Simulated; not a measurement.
# Al_H in AlH3 (Fd-3m), charge −2

One charge state (−2) of a antisite in AlH3 (Fd-3m), run in a cell of 64 host atoms with 1 H taken out and 1 Al put in.

Calculated with an electronic-structure code; plane-wave PAW DFT, PBEsol; relaxation and single points of a defect supercell at fixed charge in a uniform background.

### 1. Starting point

The cell holds 64 atoms: 17 Al and 47 H. Cell: a = 9.021 Å, b = 9.021 Å, c = 9.021 Å, α = 90.0°, β = 90.0°, γ = 90.0°. It derives from AlH3 (space group Fd-3m). Nearest the centre at fractional (0.500, 0.697, 0.500): Al32 at 0.00 Å, Al16 at 1.72 Å, Al6 at 1.72 Å, H58 at 2.36 Å, H48 at 2.36 Å, H42 at 2.36 Å, H64 at 2.36 Å, H20 at 2.51 Å. The cell carries charge −2.

The host's dielectric constants go in as inputs: 3.61 for the electrons alone, 7.73 with the ions, from a response run on this crystal (DFPT, PBEsol) at that run's own cell.

The cell's shortest repeat is 9.0 Å.

### 2. Relaxing the atoms, PBEsol

Each atom starts 0.05 Å or so off its site in a random direction: a symmetric start keeps its symmetry, and would miss off-centre moves and Jahn–Teller distortions. Forces are taken at one point at (¼, ¼, ¼). The cell holds 2 electrons more than the neutral one, with a uniform background that keeps it neutral on the whole.

Contents of qm2.relax/input.yaml:

```yaml
crystal:
  lattice:
    - [9.02102757, 0.0, 0.0]
    - [0.0, 9.02102757, 0.0]
    - [0.0, 0.0, 9.02102757]
  atoms:
    - { symbol: Al, position: [0.125, 0.375, 0.875] }
    - { symbol: Al, position: [0.125, 0.875, 0.375] }
    - { symbol: Al, position: [0.625, 0.375, 0.375] }
    - { symbol: Al, position: [0.625, 0.875, 0.875] }
    - { symbol: Al, position: [0.375, 0.125, 0.875] }
    - { symbol: Al, position: [0.375, 0.625, 0.375] }
    - { symbol: Al, position: [0.875, 0.125, 0.375] }
    - { symbol: Al, position: [0.875, 0.625, 0.875] }
    - { symbol: Al, position: [0.375, 0.375, 0.625] }
    - { symbol: Al, position: [0.375, 0.875, 0.125] }
    - { symbol: Al, position: [0.875, 0.375, 0.125] }
    - { symbol: Al, position: [0.875, 0.875, 0.625] }
    - { symbol: Al, position: [0.125, 0.125, 0.625] }
    - { symbol: Al, position: [0.125, 0.625, 0.125] }
    - { symbol: Al, position: [0.625, 0.125, 0.125] }
    - { symbol: Al, position: [0.625, 0.625, 0.625] }
    - { symbol: H, position: [0.0, 0.0, 0.30329928] }
    - { symbol: H, position: [0.0, 0.5, 0.80329928] }
    - { symbol: H, position: [0.5, 0.0, 0.80329928] }
    - { symbol: H, position: [0.5, 0.5, 0.30329928] }
    - { symbol: H, position: [0.0, 0.0, 0.69670072] }
    - { symbol: H, position: [0.0, 0.5, 0.19670072] }
    - { symbol: H, position: [0.5, 0.0, 0.19670072] }
    - { symbol: H, position: [0.5, 0.5, 0.69670072] }
    - { symbol: H, position: [0.0, 0.30329928, 0.0] }
    - { symbol: H, position: [0.0, 0.80329928, 0.5] }
    - { symbol: H, position: [0.5, 0.30329928, 0.5] }
    - { symbol: H, position: [0.5, 0.80329928, 0.0] }
    - { symbol: H, position: [0.0, 0.19670072, 0.5] }
    - { symbol: H, position: [0.0, 0.69670072, 0.0] }
    - { symbol: H, position: [0.5, 0.19670072, 0.0] }
    - { symbol: H, position: [0.5, 0.69670072, 0.5] }
    - { symbol: H, position: [0.30329928, 0.0, 0.0] }
    - { symbol: H, position: [0.30329928, 0.5, 0.5] }
    - { symbol: H, position: [0.80329928, 0.0, 0.5] }
    - { symbol: H, position: [0.80329928, 0.5, 0.0] }
    - { symbol: H, position: [0.19670072, 0.0, 0.5] }
    - { symbol: H, position: [0.19670072, 0.5, 0.0] }
    - { symbol: H, position: [0.69670072, 0.0, 0.0] }
    - { symbol: H, position: [0.69670072, 0.5, 0.5] }
    - { symbol: H, position: [0.25, 0.25, 0.94670072] }
    - { symbol: H, position: [0.25, 0.75, 0.44670072] }
    - { symbol: H, position: [0.75, 0.25, 0.44670072] }
    - { symbol: H, position: [0.75, 0.75, 0.94670072] }
    - { symbol: H, position: [0.25, 0.25, 0.55329928] }
    - { symbol: H, position: [0.25, 0.75, 0.05329928] }
    - { symbol: H, position: [0.75, 0.25, 0.05329928] }
    - { symbol: H, position: [0.75, 0.75, 0.55329928] }
    - { symbol: H, position: [0.25, 0.44670072, 0.75] }
    - { symbol: H, position: [0.25, 0.94670072, 0.25] }
    - { symbol: H, position: [0.75, 0.44670072, 0.25] }
    - { symbol: H, position: [0.75, 0.94670072, 0.75] }
    - { symbol: H, position: [0.25, 0.05329928, 0.75] }
    - { symbol: H, position: [0.25, 0.55329928, 0.25] }
    - { symbol: H, position: [0.75, 0.05329928, 0.25] }
    - { symbol: H, position: [0.75, 0.55329928, 0.75] }
    - { symbol: H, position: [0.44670072, 0.25, 0.75] }
    - { symbol: H, position: [0.44670072, 0.75, 0.25] }
    - { symbol: H, position: [0.94670072, 0.25, 0.25] }
    - { symbol: H, position: [0.94670072, 0.75, 0.75] }
    - { symbol: H, position: [0.05329928, 0.25, 0.75] }
    - { symbol: H, position: [0.05329928, 0.75, 0.25] }
    - { symbol: H, position: [0.55329928, 0.25, 0.25] }
    - { symbol: H, position: [0.55329928, 0.75, 0.75] }
  supercell: [1, 1, 1]
  defects: [{ substitution: { at: 31, symbol: Al } }]
total_charge: -2
basis:
  ecutwfc: 420
  xc_grid: 2
hamiltonian:
  xc: pbesol
kpoints:
  mp_grid: { grid: [1, 1, 1], shift: [0.25, 0.25, 0.25] }
scf:
  occupations: { method: fixed }
  max_iter: 80
output:
  forces: true
  charged_corrections: { epsilon: 3.61, static_epsilon: 7.73 }
relax:
  f_tol: 0.02
  max_steps: 80
  random_displacement: { amplitude: 0.05, seed: 3760 }
checkpoint:
  write: "../qm2.relax.run"
  compress: false
  write_wavefunctions: true
  write_every: 100000
```

The run is started by

```bash
dft run input.yaml --threads 4 --pin off --max-ram 7536MiB --backend cpu --events-out ev --progress --plain --runs-dir out
```

Numbers of over 12 decimals in the logs are rounded to 6 here.

The log of the run:

```text
[... repeated set-up lines and file paths are left out, and long positions are rounded to six places ...]
Engine: dft, aarch64-unknown-linux-gnu
Pseudopotentials: kind: paw
Pseudopotential: Al, paw, valence charge 3, recommended cutoff 420 eV (normal), Al.paw
Pseudopotential: H, paw, valence charge 1, recommended cutoff 420 eV (normal), H.paw
Functional definition: PBEsol
  exchange = pbesol_x
  correlation = pbesol_c
Crystal: 64 atoms, lattice volume = 734.122 Å³
Basis set: ecut = 420 eV, 14363 PW (Γ), exchange–correlation on 128×128×128 points (8 copies of the dense FFT grid, shifted against one another)
Bands: 114, of which v1, the nominal top of the filled ones, is band 50 counted from 1 (49 counted from 0)
Symmetry: 1 space group operations
k-points: 1
Non-local potential: Al, projectors of the file, l = 0: 2, l = 1: 2, l = 2: 1
Non-local potential: H, projectors of the file, l = 0: 2, l = 1: 1
PAW form: soft (Blöchl's): semilocal exchange-correlation on the pseudo side does not see the compensation charge
PAW frozen core: Al, regenerated for the run's functional, and the local potential with it (the file was generated under x = pbe(κ = 0.804, μ = 0.219515), c = pbe(β = 0.066725))
PAW one-centre angular grid: Al, 110 points (default); XC on 64 Gauss nodes
PAW one-centre angular grid: H, 110 points (default); XC on 64 Gauss nodes
Initial density: superposition of atomic densities (neutral atoms scaled as one to the charged cell's electrons: chi_scale 0, normalization atom), corrected by the library's trained network
Initial wavefunctions: pseudopotential atomic-orbital guess
Functional: x = pbesol(κ = 0.804, μ = 0.123457), c = pbesol(β = 0.046)
SCF iter   1: F=—  HF=-9633.082364 eV  |F-HF|=—  |Δ(HF+E_count)|=         —  Δρ=1.57e-2  dr2=5.69e0  ethr=1.77e-3  ⟨swp⟩=4.0  Hψ=395  notcnv=0  defer=61
preconditioner: auto → Resta (q_TF=auto, 1.957 Å⁻¹)  ε∞=2.7  [insulator: Δε(μ)=0.324 eV  Ē_g=10.550 eV  n_scr=80 (ndim 8)  ℏωp=13.7 eV  f_vac=0.139  ε∞_Penn≈2.7  vacuum switching on, ρ_ref=8.1e-3 e/Å³]
SCF iter   2: F=—  HF=-9631.832809 eV  |F-HF|=—  |Δ(HF+E_count)|=    1.25e0  Δρ=6.87e-3  dr2=6.25e-1  ethr=1.77e-3  ⟨swp⟩=4.0  Hψ=158  notcnv=0  defer=59
SCF iter   3: F=—  HF=-9631.729727 eV  |F-HF|=—  |Δ(HF+E_count)|=   1.03e-1  Δρ=3.47e-3  dr2=1.44e-1  ethr=6.25e-4  ⟨swp⟩=2.0  Hψ=133  notcnv=0  defer=58
SCF iter   4: F=—  HF=-9631.706501 eV  |F-HF|=—  |Δ(HF+E_count)|=   2.32e-2  Δρ=1.44e-3  dr2=2.50e-2  ethr=1.44e-4  ⟨swp⟩=2.0  Hψ=63  notcnv=0  defer=61
SCF iter   5: F=—  HF=-9631.703854 eV  |F-HF|=—  |Δ(HF+E_count)|=   2.65e-3  Δρ=4.13e-4  dr2=3.55e-3  ethr=2.50e-5  ⟨swp⟩=3.0  Hψ=110  notcnv=0  defer=62
SCF iter   6: F=—  HF=-9631.704313 eV  |F-HF|=—  |Δ(HF+E_count)|=   4.59e-4  Δρ=1.34e-4  dr2=3.41e-4  ethr=3.55e-6  ⟨swp⟩=2.0  Hψ=117  notcnv=0  defer=61
SCF iter   7: F=—  HF=-9631.704455 eV  |F-HF|=—  |Δ(HF+E_count)|=   1.43e-4  Δρ=5.80e-5  dr2=9.53e-5  ethr=3.41e-7  ⟨swp⟩=3.0  Hψ=109  notcnv=0  defer=62
SCF iter   8: F=-9631.704468 eV  HF=-9631.704466 eV  |F-HF|=1.86e-6  |Δ(HF+E_count)|=   1.05e-5  Δρ=1.51e-5  dr2=3.39e-6  ethr=1.00e-8  ⟨swp⟩=3.0  Hψ=319  notcnv=0
SCF 1 converged in 8 iterations: F = -9631.704468 eV  dr2 = 3.39e-6
  greatest PAW one-centre occupation: 0.680 electrons in one spin orbital (limit 2), on the Al atom at site 31 (counted from 0), in its partial waves of l = 0
relax step   1: F+E_penalty+E_count = -9631.70446758 eV  Δ(F+E_penalty+E_count) = +0.000e0 eV  max|allowed force component| = 1.421e1 eV/Å  Δτ_max = 0.0000 Å  (8 SCF iters, dr2 threshold 1.00e-5 eV, accepted)
[... the SCF cycles and remarks between the steps are left out from here to the last step ...]
relax step   2: F+E_penalty+E_count = -9638.41048614 eV  Δ(F+E_penalty+E_count) = -6.706e0 eV  max|allowed force component| = 7.575e0 eV/Å  Δτ_max = 0.1930 Å  (5 SCF iters, dr2 threshold 1.00e-4 eV, accepted)
relax step   3: F+E_penalty+E_count = -9640.45099285 eV  Δ(F+E_penalty+E_count) = -2.041e0 eV  max|allowed force component| = 4.684e0 eV/Å  Δτ_max = 0.1948 Å  (5 SCF iters, dr2 threshold 1.00e-4 eV, accepted)
relax step   4: F+E_penalty+E_count = -9641.49623488 eV  Δ(F+E_penalty+E_count) = -1.045e0 eV  max|allowed force component| = 3.146e0 eV/Å  Δτ_max = 0.1948 Å  (5 SCF iters, dr2 threshold 1.00e-4 eV, accepted)
relax step   5: F+E_penalty+E_count = -9642.19481641 eV  Δ(F+E_penalty+E_count) = -6.986e-1 eV  max|allowed force component| = 1.949e0 eV/Å  Δτ_max = 0.1949 Å  (6 SCF iters, dr2 threshold 1.00e-4 eV, accepted)
relax step   6: F+E_penalty+E_count = -9642.68126255 eV  Δ(F+E_penalty+E_count) = -4.864e-1 eV  max|allowed force component| = 1.075e0 eV/Å  Δτ_max = 0.1988 Å  (5 SCF iters, dr2 threshold 1.00e-4 eV, accepted)
relax step   7: F+E_penalty+E_count = -9643.01768701 eV  Δ(F+E_penalty+E_count) = -3.364e-1 eV  max|allowed force component| = 1.010e0 eV/Å  Δτ_max = 0.2000 Å  (6 SCF iters, dr2 threshold 1.00e-4 eV, accepted)
relax step   8: F+E_penalty+E_count = -9643.28974826 eV  Δ(F+E_penalty+E_count) = -2.721e-1 eV  max|allowed force component| = 6.383e-1 eV/Å  Δτ_max = 0.1946 Å  (6 SCF iters, dr2 threshold 1.00e-4 eV, accepted)
relax step   9: F+E_penalty+E_count = -9643.47690522 eV  Δ(F+E_penalty+E_count) = -1.872e-1 eV  max|allowed force component| = 4.432e-1 eV/Å  Δτ_max = 0.1948 Å  (5 SCF iters, dr2 threshold 1.00e-4 eV, accepted)
relax step  10: F+E_penalty+E_count = -9643.60468201 eV  Δ(F+E_penalty+E_count) = -1.278e-1 eV  max|allowed force component| = 2.234e-1 eV/Å  Δτ_max = 0.1916 Å  (5 SCF iters, dr2 threshold 7.85e-5 eV, accepted)
relax step  11: F+E_penalty+E_count = -9643.68621600 eV  Δ(F+E_penalty+E_count) = -8.153e-2 eV  max|allowed force component| = 1.028e-1 eV/Å  Δτ_max = 0.1920 Å  (6 SCF iters, dr2 threshold 1.27e-5 eV, accepted)
relax step  12: F+E_penalty+E_count = -9643.73108842 eV  Δ(F+E_penalty+E_count) = -4.487e-2 eV  max|allowed force component| = 9.381e-2 eV/Å  Δτ_max = 0.1955 Å  (7 SCF iters, dr2 threshold 2.23e-6 eV, accepted)
relax step  13: F+E_penalty+E_count = -9643.75759732 eV  Δ(F+E_penalty+E_count) = -2.651e-2 eV  max|allowed force component| = 1.486e-1 eV/Å  Δτ_max = 0.1963 Å  (7 SCF iters, dr2 threshold 1.86e-6 eV, accepted)
relax step  14: F+E_penalty+E_count = -9643.78295887 eV  Δ(F+E_penalty+E_count) = -2.536e-2 eV  max|allowed force component| = 8.971e-2 eV/Å  Δτ_max = 0.1937 Å  (6 SCF iters, dr2 threshold 1.84e-5 eV, accepted)
relax step  15: F+E_penalty+E_count = -9643.80603816 eV  Δ(F+E_penalty+E_count) = -2.308e-2 eV  max|allowed force component| = 7.077e-2 eV/Å  Δτ_max = 0.1905 Å  (7 SCF iters, dr2 threshold 2.93e-6 eV, accepted)
relax step  16: F+E_penalty+E_count = -9643.81667099 eV  Δ(F+E_penalty+E_count) = -1.063e-2 eV  max|allowed force component| = 5.478e-2 eV/Å  Δτ_max = 0.1134 Å  (7 SCF iters, dr2 threshold 1.82e-6 eV, accepted)
relax step  17: F+E_penalty+E_count = -9643.82448403 eV  Δ(F+E_penalty+E_count) = -7.813e-3 eV  max|allowed force component| = 2.550e-2 eV/Å  Δτ_max = 0.0680 Å  (6 SCF iters, dr2 threshold 1.80e-6 eV, accepted)
relax step  18: F+E_penalty+E_count = -9643.82931685 eV  Δ(F+E_penalty+E_count) = -4.833e-3 eV  max|allowed force component| = 3.284e-2 eV/Å  Δτ_max = 0.0716 Å  (7 SCF iters, accepted)
relax step  19: F+E_penalty+E_count = -9643.83152721 eV  Δ(F+E_penalty+E_count) = -2.210e-3 eV  max|allowed force component| = 2.977e-2 eV/Å  Δτ_max = 0.0513 Å  (7 SCF iters, accepted)
relax step  20: F+E_penalty+E_count = -9643.83289389 eV  Δ(F+E_penalty+E_count) = -1.367e-3 eV  max|allowed force component| = 1.686e-2 eV/Å  Δτ_max = 0.0145 Å  (5 SCF iters, dr2 threshold 7.28e-7 eV, accepted)
relax step  21: F+E_penalty+E_count = -9643.83289391 eV  Δ(F+E_penalty+E_count) = -2.192e-8 eV  max|allowed force component| = 1.685e-2 eV/Å  Δτ_max = 0.0000 Å  (2 SCF iters, accepted)
SCF iter   1: F=—  HF=-9643.833790 eV  |F-HF|=—  |Δ(HF+E_count)|=         —  Δρ=6.73e-4  dr2=2.51e-3  ethr=3.21e-5  ⟨swp⟩=4.0  Hψ=210  notcnv=0  defer=62
SCF iter   2: F=—  HF=-9643.833317 eV  |F-HF|=—  |Δ(HF+E_count)|=   4.73e-4  Δρ=3.48e-4  dr2=6.44e-4  ethr=2.51e-6  ⟨swp⟩=1.0  Hψ=122  notcnv=0  defer=61
SCF iter   3: F=—  HF=-9643.833181 eV  |F-HF|=—  |Δ(HF+E_count)|=   1.35e-4  Δρ=3.13e-5  dr2=3.98e-5  ethr=6.44e-7  ⟨swp⟩=3.0  Hψ=104  notcnv=0  defer=57
SCF iter   4: F=—  HF=-9643.833421 eV  |F-HF|=—  |Δ(HF+E_count)|=   2.40e-4  Δρ=1.20e-5  dr2=2.70e-6  ethr=3.98e-8  ⟨swp⟩=2.0  Hψ=74  notcnv=0  defer=57
SCF iter   5: F=—  HF=-9643.833422 eV  |F-HF|=—  |Δ(HF+E_count)|=   2.85e-7  Δρ=4.42e-6  dr2=4.89e-7  ethr=2.70e-9  ⟨swp⟩=3.0  Hψ=102  notcnv=0  defer=57
SCF iter   6: F=-9643.833422 eV  HF=-9643.833422 eV  |F-HF|=2.83e-9  |Δ(HF+E_count)|=   7.47e-8  Δρ=1.50e-6  dr2=5.96e-8  ethr=1.00e-10  ⟨swp⟩=4.0  Hψ=260  notcnv=0
SCF 22 converged in 6 iterations: F = -9643.833422 eV  dr2 = 5.96e-8
relax step  22: F+E_penalty+E_count = -9643.83342175 eV  Δ(F+E_penalty+E_count) = -5.278e-4 eV  max|allowed force component| = 9.933e-3 eV/Å  Δτ_max = 0.0314 Å  (6 SCF iters, accepted)
NSCF: frozen V_eff on 1 k-points
the band table was solved once a step of the walk had ended and its energy, with any forces and stress, was formed, with the checks that follow a solve (870 applications of the Hamiltonian). They found nothing against the state; [...]
SCF converged after 6 iterations
Free energy (F): -9643.833422 eV
Harris-Foulkes:  -9643.833422 eV  (|F-HF|=2.83e-9)
Internal energy: -9643.833422 eV  (E = F + TS)
E sigma→0 (E₀):  -9643.833422 eV
Fermi energy:    2.867633 eV
--- Per-component energies (eV) ---
  E_band       = -354.283930
  E_kinetic    = 1066.373646
  E_local      = -1530.371431  (includes V_loc(G=0)·N_el)
  E_nonlocal   = 241.319222
  E_hartree    = 507.771337
  E_xc         = -1099.334643
  E_vxc        = -1055.218426  (∫ρ·V_xc dr)
  E_paw        = -7754.460601  (= ΣΔE_a)
  E_vpaw       = -91.871166  (= ΣTr[D̂ρ^β])
  E_aug_tail   = -0.058612  (compensation charges beyond the density's cutoff)
  E_ewald      = -1075.397703
  E_core_change = 0.325363  (= ΣΔE_core)
  E_smearing   = -0.000000  (= −TS)
  E_closure    = 0.000000  (closes the sum)
  E_deformation_potential = -15.502124  (in the stress; not in F)
  Σ components = -9643.833422   (vs F -9643.833422, Δ=0.00e0)
--- Forces (eV/Å), atoms counted from 1 ---
  atom   1  Al     0.00138094    -0.00103226    -0.00186681
  atom   2  Al     0.00341009     0.00138447     0.00488849
  [... 3 atoms left out ...]
  atom   6  Al    -0.00000043    -0.00071842    -0.00993150
  [... 9 atoms left out ...]
  atom  16  Al     0.00022805     0.00282233     0.00276061
  [... 3 atoms left out ...]
  atom  20  H     -0.00007629    -0.00013196     0.00163629
  [... 3 atoms left out ...]
  atom  24  H     -0.00036493     0.00550935    -0.00064925
  [... 7 atoms left out ...]
  atom  32  Al     0.00300142    -0.00093277     0.00854963
  [... 1 atom left out ...]
  atom  34  H      0.00164787     0.00085507     0.00370130
  [... 7 atoms left out ...]
  atom  42  H      0.00348251    -0.00053574     0.00324322
  [... 5 atoms left out ...]
  atom  48  H      0.00027589    -0.00023518    -0.00546809
  [... 9 atoms left out ...]
  atom  58  H     -0.00654295    -0.00729970     0.00473994
  [... 5 atoms left out ...]
  atom  64  H     -0.00170945    -0.00435161    -0.00095654
  max |Σ_I F_I| component: 7.43e-5 eV/Å
--- Charged-cell corrections in eV (Makov–Payne, q = -2.000 e, ε = 7.730) ---
  F (periodic)     = -9643.833422  (uncorrected; the corrections below are reported, never added to it)
  E_corr1          = +1.171794  (monopole, q²α_M/2εL)
  F Makov-Payne    = -9642.661628  (F + E_corr1; no measured alignment; for a localised charge, not one spread in a band: unchecked)
  no potential alignment in this run, which stands beside a crystal: run the host's input off dft write-host-input, and read the two finished runs by dft place-levels (neither reads a slab, a wire or a sheet, whose cell leaves a vacuum)
--- Band table (eV) ---
  k-point 0: bands = ["-8.7260", "-8.2742", "-8.1958", "-7.9813", [... 106 left out ...] "9.6258", "9.7151", "9.8528", "9.9575"]
--- Relaxed structure (22 steps of the walk, 22 accepted, 0 SCFs on fresh bases) ---
  F+E_penalty+E_count = -9643.83342175 eV   max|allowed force component| = 9.933e-3 eV/Å
  atoms:
    - { symbol: Al, position: [0.123247, 0.375600, 0.874506] }
    - { symbol: Al, position: [0.129858, 0.870398, 0.380875] }
    [... 3 atoms left out ...]
    - { symbol: Al, position: [0.398455, 0.623472, 0.386280] }
    [... 9 atoms left out ...]
    - { symbol: Al, position: [0.601938, 0.636932, 0.608121] }
    [... 3 atoms left out ...]
    - { symbol: H, position: [0.492489, 0.471524, 0.298649] }
    [... 3 atoms left out ...]
    - { symbol: H, position: [0.498518, 0.494428, 0.701686] }
    [... 7 atoms left out ...]
    - { symbol: Al, position: [0.596742, 0.853288, 0.392767] }
    [... 1 atom left out ...]
    - { symbol: H, position: [0.302659, 0.488830, 0.495580] }
    [... 7 atoms left out ...]
    - { symbol: H, position: [0.259599, 0.749592, 0.447605] }
    [... 5 atoms left out ...]
    - { symbol: H, position: [0.755718, 0.743429, 0.532342] }
    [... 9 atoms left out ...]
    - { symbol: H, position: [0.435572, 0.766604, 0.255869] }
    [... 5 atoms left out ...]
    - { symbol: H, position: [0.539606, 0.742600, 0.766471] }
```

Elapsed: 55 s, on 4 threads of Arm Neoverse V1, shared host; peak memory 0.78 GiB.

The steps of the relaxation:

| step | energy less that of the first step (eV) | largest force component (eV/Å) |
| --- | --- | --- |
| 1 | 0.0000 | 14.2083 |
| 2 | -6.7060 | 7.5748 |
| 3 | -8.7465 | 4.6836 |
| 4 | -9.7918 | 3.1459 |
| 5 | -10.4903 | 1.9491 |
| 6 | -10.9768 | 1.0746 |
| 7 | -11.3132 | 1.0095 |
| 8 | -11.5853 | 0.6383 |
| 9 | -11.7724 | 0.4432 |
| 10 | -11.9002 | 0.2234 |
| 11 | -11.9817 | 0.1028 |
| 12 | -12.0266 | 0.0938 |
| 13 | -12.0531 | 0.1486 |
| 14 | -12.0785 | 0.0897 |
| 15 | -12.1016 | 0.0708 |
| 16 | -12.1122 | 0.0548 |
| 17 | -12.1200 | 0.0255 |
| 18 | -12.1248 | 0.0328 |
| 19 | -12.1271 | 0.0298 |
| 20 | -12.1284 | 0.0169 |
| 21 | -12.1284 | 0.0169 |
| 22 | -12.1290 | 0.0099 |

The atoms that moved most (Å, from the sites as typed, ahead of the random displacement, the mean shift of all atoms taken out):

| atom | dx | dy | dz | length |
| --- | --- | --- | --- | --- |
| Al32 | 0.873 | 1.411 | -0.968 | 1.921 |
| Al16 | -0.207 | 0.106 | -0.153 | 0.279 |
| H20 | -0.067 | -0.259 | -0.043 | 0.271 |
| Al6 | 0.212 | -0.016 | 0.101 | 0.235 |
| H50 | -0.187 | 0.103 | -0.047 | 0.218 |
| H48 | 0.052 | -0.061 | -0.190 | 0.206 |
| H64 | -0.123 | -0.069 | 0.148 | 0.204 |
| H58 | -0.100 | 0.148 | 0.052 | 0.186 |

The largest force component ends at 0.0099 eV/Å, within the tolerance of 0.02 eV/Å. The energy fell by 12.13 eV, counted from the randomly displaced start.

Neighbours of Al32 at the end:

| atom | distance (Å) |
| --- | --- |
| H58 | 2.062 |
| H48 | 2.150 |
| H23 | 2.450 |
| H35 | 2.460 |
| H55 | 2.673 |
| Al6 | 2.739 |
| Al16 | 2.754 |
| Al10 | 3.190 |
| H42 | 3.220 |
| Al12 | 3.221 |

(Continued in part 2 of 2.)

[Logs are printed without paths, hosts, clocks, repeated set-up lines and the standing remarks that a program may print on its own settings, such as how far it seeks lower states.]

[Hosts, paths, dates, database ids (printed as entryN), source tags and the programs' standing remarks are cut or masked in the printed files.]

[A defect's name tells the site on which it was built; relaxed atoms can leave that site.]

[For some hosts the program warned that the k-mesh of the response run may be too coarse for force constants and the static dielectric constant; such warnings are not shown here.]
